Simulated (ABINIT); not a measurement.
# HgS (Cinnabar): G0W0 with and without spin-orbit coupling, part 2 of 2

Is the spin-orbit change of the gap of HgS (Cinnabar) the same in DFT and in GW?

ABINIT 10.8.3; PBE and many-body steps on it, plane waves. Known limits of the many-body steps: not at the basis limit; screening head approximate; no spin-orbit coupling in some runs; coarse k mesh.

So far. Step 4 (Scalar-relativistic): The gap on the mesh goes from 1.43 eV to 2.31 eV, a correction of +0.88 eV. Step 5 (Empty states on the mesh, 3×3×1 mesh, 248 bands): On this mesh the gap is 1.431 eV.

**7. With spin-orbit coupling**

This step: G0W0 on PBE with spin-orbit coupling, plane waves, norm-conserving pseudopotentials.

Input file run.abi:

```
acell 3*1.0 Angstrom
rprim 
  4.145000000008 -0.000000000002 0.000000000000
  -2.072500000002 3.589675298694 0.000000000000
  0.000000000000 0.000000000000 9.496000000000
ntypat 2
znucl 80 16
natom 6
typat 1 1 1 2 2 2
xred 
  0.719800000000 0.000000000000 0.666666666667
  0.000000000000 0.719800000000 0.333333333333
  0.280200000000 0.280200000000 -0.000000000000
  0.488900000000 0.000000000000 0.166666666667
  0.000000000000 0.488900000000 0.833333333333
  0.511100000000 0.511100000000 0.500000000000
pp_dirpath "pseudos"
pseudos "Hg.upf, S.upf"
ecut 29
nspinor 2
ngkpt 3 3 1
nshiftk 1
shiftk 0 0 0
kptopt 1
chksymbreak 0
istwfk *1
occopt 1
irdwfk 1
optdriver 4
nband 226
gwcalctyp 0
ecutsigx 29
symsigma 0
nkptgw 1
kptgw 
  0.0000000000 0.0000000000 0.0000000000
bdgw 
  75 82
ecuteps 3.5
irdscr 1
ppmodel 1
indata_prefix "in"
outdata_prefix "out"
tmpdata_prefix "tmp"
```

Started as:

```bash
$ OMP_NUM_THREADS=1 mpirun -n 4 abinit run.abi > log
```

Numbers of over 12 decimals in the logs are rounded to 6 here.

The program printed:

```text
.Version 10.8.3 of ABINIT. v10.8.2 released Aug 2026.

 Symmetries : space group P3_2 2 1 (#154); Bravais hP (primitive hexag.)
[... echo of the input left out ...]
== DATASET  1 ==================================================================
-   mpi_nproc: 4, omp_nthreads: 1 (-1 if OMP is not activated)

--- !DatasetInfo
iteration_state: {dtset: 1, }
dimensions: {natom: 6, nkpt: 3, mband: 226, nsppol: 1, nspinor: 2, nspden: 1, mpw: 7195, }
cutoff_energies: {ecut:  29.0, pawecutdg:  -1.0, }
electrons: {nelect:   7.80000000E+01, charge:   0.00000000E+00, occopt:   1.00000000E+00, tsmear:   1.00000000E-02, }

 SIGMA: Calculation of the GW corrections

 Based on a program developped by R.W. Godby, V. Olevano, G. Onida, and L. Reining.
 Incorporated in ABINIT by V. Olevano, G.-M. Rignanese, and M. Torrent.
.Using double precision arithmetic ; gwpc =  8

[... cell and pseudopotentials left out ...]
--------------------------------------------------------------------------------

 ==== K-mesh for the wavefunctions ====
 Number of points in the irreducible wedge :     3
[... list of points left out ...]
 Together with  6 symmetry operations and time-reversal symmetry
 yields     9 points in the full Brillouin Zone.

 ==== Q-mesh for screening function ====
 Number of points in the irreducible wedge :     3
[... list of points left out ...]
 Together with  6 symmetry operations and time-reversal symmetry
 yields     9 points in the full Brillouin Zone.

 vcoul_init : cutoff-mode = AUXILIARY_FUNCTION
 q-points for optical limit:   1
     1)      0.000010    0.000020    0.000030
 setmesh: FFT mesh size selected  =    36x   36x   90
          total number of points  =       116640

 Number of electrons calculated from density =   78.0000; Expected =   78.0000
[...]
number of symmetry operations                       6
 number of k-points in BZ                            9
 number of q-points in BZ                            9
 number of frequencies for dSigma/dE                 9
 frequency step for dSigma/dE [eV]                0.25
 number of omega for Sigma on real axis              0
 max omega for Sigma on real axis  [eV]           0.00
 zcut for avoiding poles [eV]                     0.10

 EPSILON^-1 parameters (SCR file):
 dimension of the eps^-1 matrix on file            309
 dimension of the eps^-1 matrix used               309
 number of plane-waves for wavefunctions          7195
 number of bands                                   226
 number of q-points in IBZ                           3
 number of frequencies                               2
 number of real frequencies                          1
 number of imag frequencies                          1

 matrix elements of self-energy operator (all in [eV])

 Perturbative Calculation

--- !SelfEnergy_ee
iteration_state: {dtset: 1, }
kpoint     : [   0.000,    0.000,    0.000, ]
spin       : 1
KS_gap     :    1.431
QP_gap     :    2.296
Delta_QP_KS:    0.865
data: !SigmaeeData |
     Band     E0 <VxcDFT>   SigX SigC(E0)      Z dSigC/dE  Sig(E)    E-E0       E
       75   5.561 -14.952 -17.907   2.906   0.785  -0.274 -14.991  -0.039   5.522
       76   5.561 -14.952 -17.908   2.906   0.785  -0.274 -14.991  -0.039   5.522
       77   5.571 -14.999 -17.964   2.919   0.785  -0.274 -15.035  -0.036   5.534
[...]
81   8.857 -11.655  -7.520  -3.287   0.816  -0.226 -10.963   0.692   9.548
       82   8.857 -11.655  -7.540  -3.271   0.816  -0.226 -10.967   0.688   9.545

== END DATASET(S) ==============================================================
================================================================================

 -outvars: echo values of variables after computation  --------
           etotal      0.0000000000E+00
            nband         226
             nkpt           3
          spgroup         154
 [... the other variables as echoed above ...]

 Calculation completed.
```

Run time: 43 s. Hardware: 4 MPI ranks of Arm Neoverse V2, shared host; peak memory 1.6 GiB; 2.9 min of CPU time.

Numbers from this step:

```yaml
g0w0_gap_on_the_points_computed: 2.297 eV
starting_gap_on_the_mesh: 1.431 eV
k_of_the_valence_top: 0, 0, 0
k_of_the_conduction_bottom: 0, 0, 0
z_at_the_valence_top: 0.785
z_at_the_conduction_bottom: 0.801
least_direct_g0w0_gap_on_the_computed_points: 2.297 eV
```

Against G0W0 in ABINIT (3×3×1 mesh, 113 bands, screening to 95.2 eV, Godby-Needs plasmon pole), the gap moves by −0.011 eV.

**8. The runs together**

Times are wall times on 4 MPI ranks of Arm Neoverse V2, shared host, good to a factor of about two. A run's time includes the screening step that it read.

| run | mesh | bands | screening cutoff (eV) | DFT gap (eV) | gap on the mesh (eV) | direct (eV) | ε∞ used | time |
| --- | --- | --- | --- | --- | --- | --- | --- | --- |
| scalar-relativistic | 3×3×1 | 113 | 95.2 | 1.431 | 2.308 | 2.308 | 9.16 | 13 s |
| with spin-orbit coupling | 3×3×1 | 226 | 95.2 | 1.431 | 2.297 | 2.297 | 9.32 | 1.7 min |

**9. What came out**

```json
{
  "scalar-relativistic": "2.308 eV",
  "with spin-orbit coupling": "2.297 eV",
  "known limits": "not at the basis limit; screening head approximate; no spin-orbit coupling in some runs; coarse k mesh"
}
```

What this shows: With spin-orbit coupling: −0.011 eV against scalar-relativistic. Bands and cutoff are finite, so the gap is not at the basis limit. The miss can reach some tenths of an eV and take either sign; the mesh is an error of its own. In the G0W0 runs levels were corrected at 1 k point alone, so a gap called «on the mesh» is the least over those, and an edge elsewhere would be missed. The 3×3×1 mesh is coarse for this cell, which bears on the long-range parts of exchange and screening. The long-wavelength limit of the screening leaves out the non-local commutator, which shifts ε∞.

[Paths, hosts, dates, memory and timing lines, banners, echoed tables and standing remarks are left out of the program output.]

[Logs are printed without paths, hosts, clocks, repeated set-up lines and the standing remarks that a program may print on its own settings, such as how far it seeks lower states.]

[Runs of the session that timed out or met a known fault of the program may be left out.]

[Hosts, paths, dates, database ids (printed as entryN), source tags and the programs' standing remarks are cut or masked in the printed files.]

[G0W0 gaps are taken among the corrected bands and points alone; a level outside them can change the order at an edge.]

[Where the unnamed code stands beside ABINIT at settings called matched, ABINIT's density can come from a denser mesh and the files from another edition; pairs whose starting gaps differed by over 0.03 eV were left out, so agreement reads better than it is.]
